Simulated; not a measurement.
# Second-order optical response of Zn2SeS (model structure)

How strongly does Zn2SeS (model structure) double the frequency of light? The structure is a model built here, which may or may not match a known phase.

Calculated with an electronic-structure code; DFT, PBE, plane-wave PAW, default files, scalar-relativistic, independent-particle optical response without local fields.

## 1. The starting structure

The cell holds 4 atoms: 1 Se, 2 Zn and 1 S. Its edges and angles: a = 3.993 Å, b = 3.993 Å, c = 29.613 Å, α = 90.0°, β = 90.0°, γ = 90.0°. The Se of the upper face replaced by S in a single layer of ZnSe. Vacuum lies along c. The height across the vacuum is the one that the program set for its solve, not the one typed.

Structure file:

```cif
data_structure
_symmetry_space_group_name_H-M 'P 1'
_symmetry_Int_Tables_number 1
_cell_length_a 3.9931
_cell_length_b 3.9931
_cell_length_c 29.6132
_cell_angle_alpha 90.000
_cell_angle_beta 90.000
_cell_angle_gamma 90.000
_cell_volume 472.18
loop_
_atom_site_label
_atom_site_type_symbol
_atom_site_fract_x
_atom_site_fract_y
_atom_site_fract_z
_atom_site_occupancy
Se1 Se 0.00000 0.00000 0.27156 1
Zn2 Zn 0.00000 0.50000 0.32063 1
Zn3 Zn 0.50000 0.00000 0.32063 1
S4 S 0.50000 0.50000 0.36971 1
```

## 2. Relaxation

The structure was built or cut out here, so it is relaxed before any spectrum is computed.

This step: DFT, PBE, plane-wave PAW, default files, scalar-relativistic, relaxation.

File input.yaml:

```yaml
crystal:
  lattice:
    - [3.99312767, 0.0, 0.0]
    - [0.0, 3.99312767, 0.0]
    - [0.0, 0.0, 18.9900116]
  atoms:
    - { symbol: Se, position: [0.0, 0.0, 0.42346997] }
    - { symbol: Zn, position: [0.0, 0.5, 0.5] }
    - { symbol: Zn, position: [0.5, 0.0, 0.5] }
    - { symbol: S, position: [0.5, 0.5, 0.57653003] }
  periodic: [true, true, false]
kpoints:
  mp_grid: { grid: [7, 7, 1] }
scf:
  occupations: { method: fermi_dirac, width: 0.05 }
hamiltonian:
  xc: pbe
  pseudopotentials: { kind: paw }
output:
  forces: true
  stress: true
relax:
  f_tol: 0.02
  max_steps: 50
  cell: {}
```

The run is started by

```
$ dft run input.yaml --threads 4 --pin off --max-ram 8192MiB --backend cpu --events-out ev --progress --plain --runs-dir out
```

Numbers of over 12 decimals in the logs are rounded to 6 here.

Log:

```text
[...]
F+E_penalty+E_count = -13011.45149256 eV   max|allowed force component| = 1.980e-2 eV/Å   (the final SCF, on the basis selected at the relaxed cell)
  cell:  # Å, volume = 484.6921 Å³
    - [4.045667, 0.0, 0]
    - [0.0, 4.045667, 0.0]
    - [0, 0.0, 29.613225]
  atoms:
    - { symbol: Se, position: [0, 0.0, 0.271199] }
    - { symbol: Zn, position: [0, 0.5, 0.322112] }
    - { symbol: Zn, position: [0.5, 0.0, 0.322112] }
    - { symbol: S, position: [0.5, 0.5, 0.367114] }
[key lines of the parts left out:]
SCF converged after 9 iterations
Free energy (F): -13011.451493 eV
Fermi energy:    -5.012002 eV
P = ½ c Tr σ = 0.0115 N/m
```

Run time: 11 s. Hardware: 4 threads of Intel Xeon Platinum 8488C (Sapphire Rapids), shared host; peak memory 0.84 GiB; 42 s of CPU time.

With the open boundary the program solves in a cell lengthened to 29.6 Å along the normal; volumes below are of that cell.

Step by step:

```
step  energy less that of the first step (eV)  largest force component (eV/Å)  volume (Å³)
   1                                   0.0000                          0.8055       472.18
   2                                  -0.0691                          0.1953       479.30
   3                                  -0.0740                          0.0117       483.36
   4                                  -0.0741                          0.0194       484.69
  5*                                  -0.0750                          0.0198       484.69
```

Relaxation steps marked * repeat the geometry before them on a plane-wave basis chosen anew for their cell, so energy and pressure can jump there.

The run keeps the 8 symmetry operations that it works with, so distortions that break them were not tested.

```
cell as run  before  after  change
      a (Å)   3.993  4.046  +1.3 %
      b (Å)   3.993  4.046  +1.3 %
```

The atoms that moved most (Å, along periodic axes as changes of fractional coordinates times the final cell, across vacuum about the mean position):

```
atom     dx     dy      dz  length
  S4  0.000  0.000  -0.077   0.077
 Zn2  0.000  0.000   0.044   0.044
 Zn3  0.000  0.000   0.044   0.044
 Se1  0.000  0.000  -0.011   0.011
```

Final coordinates:

```cif
data_structure
_symmetry_space_group_name_H-M 'P 1'
_symmetry_Int_Tables_number 1
_cell_length_a 4.0457
_cell_length_b 4.0457
_cell_length_c 29.6132
_cell_angle_alpha 90.000
_cell_angle_beta 90.000
_cell_angle_gamma 90.000
_cell_volume 484.69
loop_
_atom_site_label
_atom_site_type_symbol
_atom_site_fract_x
_atom_site_fract_y
_atom_site_fract_z
_atom_site_occupancy
Se1 Se 0.00000 0.00000 0.27120 1
Zn2 Zn 0.00000 0.50000 0.32211 1
Zn3 Zn 0.50000 0.00000 0.32211 1
S4 S 0.50000 0.50000 0.36711 1
```

The relaxation ends with a largest force component of 0.020 eV/Å.

## 3. Ground state and bands

First the ground state: is it a metal or has it a gap?

This step: DFT, PBE, plane-wave PAW, default files, scalar-relativistic, ground state.

File input.yaml:

```yaml
crystal:
  lattice:
    - [4.0456670151, 0.0, 0.0]
    - [0.0, 4.0456670151, 0.0]
    - [0.0, 0.0, 29.6132246298]
  atoms:
    - { symbol: Se, position: [0.0, 0.0, 0.2711989188] }
    - { symbol: Zn, position: [0.0, 0.5, 0.3221115148] }
    - { symbol: Zn, position: [0.5, 0.0, 0.3221115148] }
    - { symbol: S, position: [0.5, 0.5, 0.3671139347] }
  periodic: [true, true, false]
kpoints:
  mp_grid: { grid: [7, 7, 1] }
  band_path:
    path: [[0.5, 0.5, 0.0], [0.0, 0.0, 0.0], [0.0, 0.5, 0.0], [0.5, 0.5, 0.0]]
    npoints: 20
scf:
  occupations: { method: fermi_dirac, width: 0.05 }
  n_extra_bands: 8
hamiltonian:
  xc: pbe
  pseudopotentials: { kind: paw }
output:
  forces: true
  stress: true
  populations: true
  write_bands: true
  write_density: true
  write_potential: true
  elf: true
  volumetric_format: npy
```

Log:

```text
[...]
Crystal: 4 atoms, lattice volume = 484.692 Å³
Basis set: ecut = 420 eV, 9507 PW (Γ), exchange–correlation on 60×60×400 points (8 copies of the dense FFT grid, shifted against one another)
Bands: 31, of which v1, the nominal top of the filled ones, is band 23 counted from 1 (22 counted from 0)
[...]
k-points: 10 of 49
[...]
SCF 1 converged in 8 iterations: F = -13011.451493 eV  dr2 = 1.38e-8
[...]
SCF converged after 8 iterations
Free energy (F): -13011.451493 eV
[...]
Fermi energy:    -5.011983 eV
[...]
```

Elapsed: 9.9 s, on 4 threads; peak memory 1.1 GiB.

This step gave:

| Quantity | Value |
| --- | --- |
| free energy | -13011.4515 eV |
| Fermi energy | -5.012 eV |
| gap by band count | 2.421 eV |
| electrons | 46 |
| symmetry operations | 8 |
| gap on the k-mesh | 2.421 eV |
| gap on the path | 2.421 eV |
| least direct gap on the path | 2.421 eV |

There is a gap, 2.42 eV on the path. The cell is left with forces up to 0.02 eV/Å after its relaxation.

## 4. Spectrum

With the density converged, the vertical transitions are summed over the zone.

This step: DFT, PBE, plane-wave PAW, default files, scalar-relativistic, independent-particle optical response without local fields.

input.yaml, the sections that differ from step 3:

```yaml
kpoints:
  mp_grid: { grid: [7, 7, 1] }
scf:
  occupations: { method: fixed }
output:
  optics:
    e_range: [0, 20]
    de: 0.05
    sigma: 0.15
    nscf_kmesh: { grid: [12, 12, 1] }
    bands: { spectra_wanted_up_to: 20 }
# crystal, hamiltonian: as in step 3
```

Log:

```text
[...]
Crystal: 4 atoms, lattice volume = 484.692 Å³
Basis set: ecut = 420 eV, 9507 PW (Γ)
Bands: 28, of which v1, the nominal top of the filled ones, is band 23 counted from 1 (22 counted from 0)
Symmetry: 8 space group operations
[...]
k-points: 10 of 49
[...]
SCF iter   1: F=—  HF=-13011.454811 eV  |F-HF|=—  |Δ(HF+E_count)|=         —  Δρ=1.08e-3  dr2=2.20e-2  ethr=1.77e-3  ⟨swp⟩=6.7  Hψ=1519  notcnv=0  defer=28
[...]
SCF iter  11: F=-13011.451629 eV  HF=-13011.451629 eV  |F-HF|=8.00e-11  |Δ(HF+E_count)|=  6.37e-11  Δρ=1.75e-8  dr2=1.76e-12  ethr=1.00e-12  ⟨swp⟩=26.8  Hψ=1902  notcnv=0
the search or the solves at the SCF's close seem to have found levels that the self-consistency loop had missed (the run counts 1). By its estimate they hold under 1e-12 electrons; where the run keeps them, the occupations were computed again with them
SCF 1 converged in 11 iterations: F = -13011.451629 eV  dr2 = 1.76e-12
[...]
NSCF: frozen V_eff on 28 k-points
[...]
output.optics: what the bands over the 150 summed would add to eps1, eps2 and the energy-loss function is held between a lower and an upper bound (5 Lanczos steps). eps1, eps2 and their loss function (loss_summed_bands) are given on every row as the summed bands alone make them. Along an axis, on a row where the two bounds hold the loss function to about 1 % of the greater of itself and 0.5 % of |1/eps|, its cell (loss_completed) is given, with the completed eps1 and eps2 that it is formed of (a cell that is left empty reads nan in the table and null in the record). The two bounds hold it so along every axis on all 401 rows up to 20.000 eV. [rest of the remark cut]
SCF converged after 11 iterations
Free energy (F): -13011.451629 eV
[...]
Internal energy: -13011.451629 eV  (E = F + TS)
E sigma→0 (E₀):  -13011.451629 eV
Fermi energy:    -6.260320 eV
[...]
--- Band table (eV; the first three rows and the last of 10) ---
  k-point 0: bands = [... 19 lower, -8.3632, -6.6462, -6.2603, -6.2603, -3.8397, -3.4566, -2.6857, -0.4308, ... 1 higher]
  k-point 1: bands = [... 19 lower, -8.2035, -6.7251, -6.6059, -6.2878, -3.4448, -3.0430, -2.0170, -0.5319, ... 1 higher]
  k-point 2: bands = [... 19 lower, -7.8031, -7.2454, -6.7201, -6.3955, -3.2350, -2.5529, -0.8085 (-0.8085°), 0.0062, ... 1 higher]
  k-point 9: bands = [... 19 lower, -8.7633, -8.2245, -8.2049, -7.8384, -1.9498, -1.7206, -1.5189, -1.4230, ... 1 higher]
  ° read free of the cell's end (the report's vacuum.weakly_bound_levels)
```

Elapsed: 85 s, on 4 threads; peak memory 2.4 GiB.

In the SCF lines HF is the Harris–Foulkes energy and dr2 the Hartree energy of the density residual, in eV; the loop may stop once dr2 is under the threshold and the program's other checks hold. Hψ counts applications of the Hamiltonian.

This step gave:

```
static polarisability along x                         : 2.571 Å
onset (0.5 % absorbance, or the direct gap if higher) : 2.713 eV
strongest absorbance peak                             : 6.119 eV
peak absorbance                                       : 20.81 %
least direct gap on the mesh                          : 2.421 eV
bands summed                                          : 150
spectra valid up to                                   : 27.40 eV
program's estimate of the k-sum error in Im epsilon   : 0.11 %
electrons in the f-sum                                : 18.58
```

The absorbance of the free sheet, E ∥ x or y has structure finer than the step of the table below, so its rows give means over 0.5 eV, whole bins alone (the curve runs from 0 to 20 eV). Peaks (eV: height): 4.75: 14.7, 6.10: 20.8, 7.00: 18.8.

The absorbance of the free sheet, E ∥ x or y by photon energy; means over each step:

photon energy (eV), absorbance of the free sheet, E ∥ x or y (%) and a bar:
```
      2.0        0.0 
      2.5        0.2 
      3.0        1.9 ###
      3.5        3.4 ######
      4.0        8.1 ##############
      4.5       12.1 #####################
      5.0       10.8 ##################
      5.5        7.8 #############
      6.0       17.7 ##############################
      6.5       17.1 #############################
      7.0       17.2 #############################
      7.5       11.8 ####################
      8.0        9.0 ###############
      8.5        8.6 ###############
      9.0        6.2 ##########
      9.5        4.7 ########
     10.0        4.4 ########
     10.5        3.6 ######
     11.0        3.3 ######
     11.5        3.1 #####
     12.0        2.9 #####
     12.5        3.8 ######
     13.0        3.0 #####
     13.5        2.3 ####
     14.0        2.2 ####
     14.5        2.1 ####
     15.0        2.3 ####
     15.5        2.2 ####
     16.0        2.5 ####
     16.5        2.4 ####
     17.0        1.9 ###
     17.5        2.0 ###
     18.0        2.0 ###
     18.5        2.0 ###
     19.0        1.9 ###
     19.5        1.7 ###
```

## 5. Second-order susceptibility

Perturbation theory gives the static χ(2) as a third derivative of the energy, with local fields and without empty bands; it vanishes with a centre of inversion.

This step: DFT, PBE, plane-wave PAW, default files, scalar-relativistic, static second-order response by perturbation theory.

Changes to input.yaml since step 4:

```diff
@@ -18,8 +18,3 @@
   pseudopotentials: { kind: paw }
-output:
-  optics:
-    e_range: [0, 20]
-    de: 0.05
-    sigma: 0.15
-    nscf_kmesh: { grid: [12, 12, 1] }
-    bands: { spectra_wanted_up_to: 20 }
+dielectric:
+  raman: true
```

Log:

```text
[...]
Crystal: 4 atoms, lattice volume = 484.692 Å³
Basis set: ecut = 420 eV, 9507 PW (Γ), exchange–correlation on 60×60×400 points (8 copies of the dense FFT grid, shifted against one another)
Bands: 28, of which v1, the nominal top of the filled ones, is band 23 counted from 1 (22 counted from 0)
[...]
k-points: 16 of 49 (irreducible under 2 space group operations, time reversal used)
[...]
SCF 1 converged in 11 iterations: F = -13011.451493 eV  dr2 = 1.16e-12
[...]
DFPT response loops at Γ: preconditioner auto → none (the input reference at scf.mixing.eps_inf says where Resta's filter doesn't serve); β = 0.50; Broyden in place of MSR1
[...]
Bands: 24, of which v1, the nominal top of the filled ones, is band 23 counted from 1 (22 counted from 0)
k-points: 21 of 288 (time reversal used)
[...]
SCF 1 converged in 7 iterations: F = -13011.441034 eV  dr2 = 5.73e-11
[...]
SCF converged after 11 iterations
Free energy (F): -13011.451493 eV
[...]
Fermi energy:    -6.260384 eV
[...]
ε∞ (high-frequency dielectric tensor):
[...]
α∞ (the layer's polarisability for a field applied outside it; Å, Gaussian; ε∞ is over the cell's 29.613 Å):
[...]
solved inside a basis spanned on kpoints, on 12×12×2 k-points: ε∞ is read to err by 5.3e-3, Z* by 1.8e-2 e (field_mesh: kpoints solves on kpoints); Z* is corrected for what the basis lacks
[...]
```

Wall time 3.2 min (4 threads); peak memory 2.3 GiB.

Numbers from this step:

- largest chi(2) component at low energy: 0.2927 nm pm/V

Static second-order susceptibility; symmetry ties some of these components together, cell value times cell height. Chi2, by row:

```
component  χ(2) (nm·pm/V)
      xxz            0.29
      yyz            0.29
      zzz             0.1
```

## 6. Outcome

```yaml
gap_on_the_path: 2.42 eV
least_direct_gap_on_the_path: 2.42 eV
static_polarisability_along_x: 2.57 Å
onset_0p5_absorbance_or_the_direct_gap_if_higher: 2.71 eV
strongest_absorbance_peak: 6.12 eV
peak_absorbance: 20.8 %
largest_chi_2_component_at_low_energy_second_order_susceptibility: 0.293 nm pm/V
```

The largest component at low energy is 0.293 nm pm/V. In the base spectrum excitons and phonon-assisted transitions are missing, and so are local fields; PBE gaps are as a rule too small, which pulls the onset down and the polarisability up. In the base run ε includes the program's bounded estimate of what the bands above those summed add. In the base run the cell is 29.6 Å high, and the in-plane polarisability is (ε − 1) times that height over 4π; a run in another cell uses its own height.

[Logs are printed without paths, hosts, clocks, repeated set-up lines and the standing remarks that a program may print on its own settings, such as how far it seeks lower states.]

[Hosts, paths, dates, database ids (printed as entryN), source tags and the programs' standing remarks are cut or masked in the printed files.]
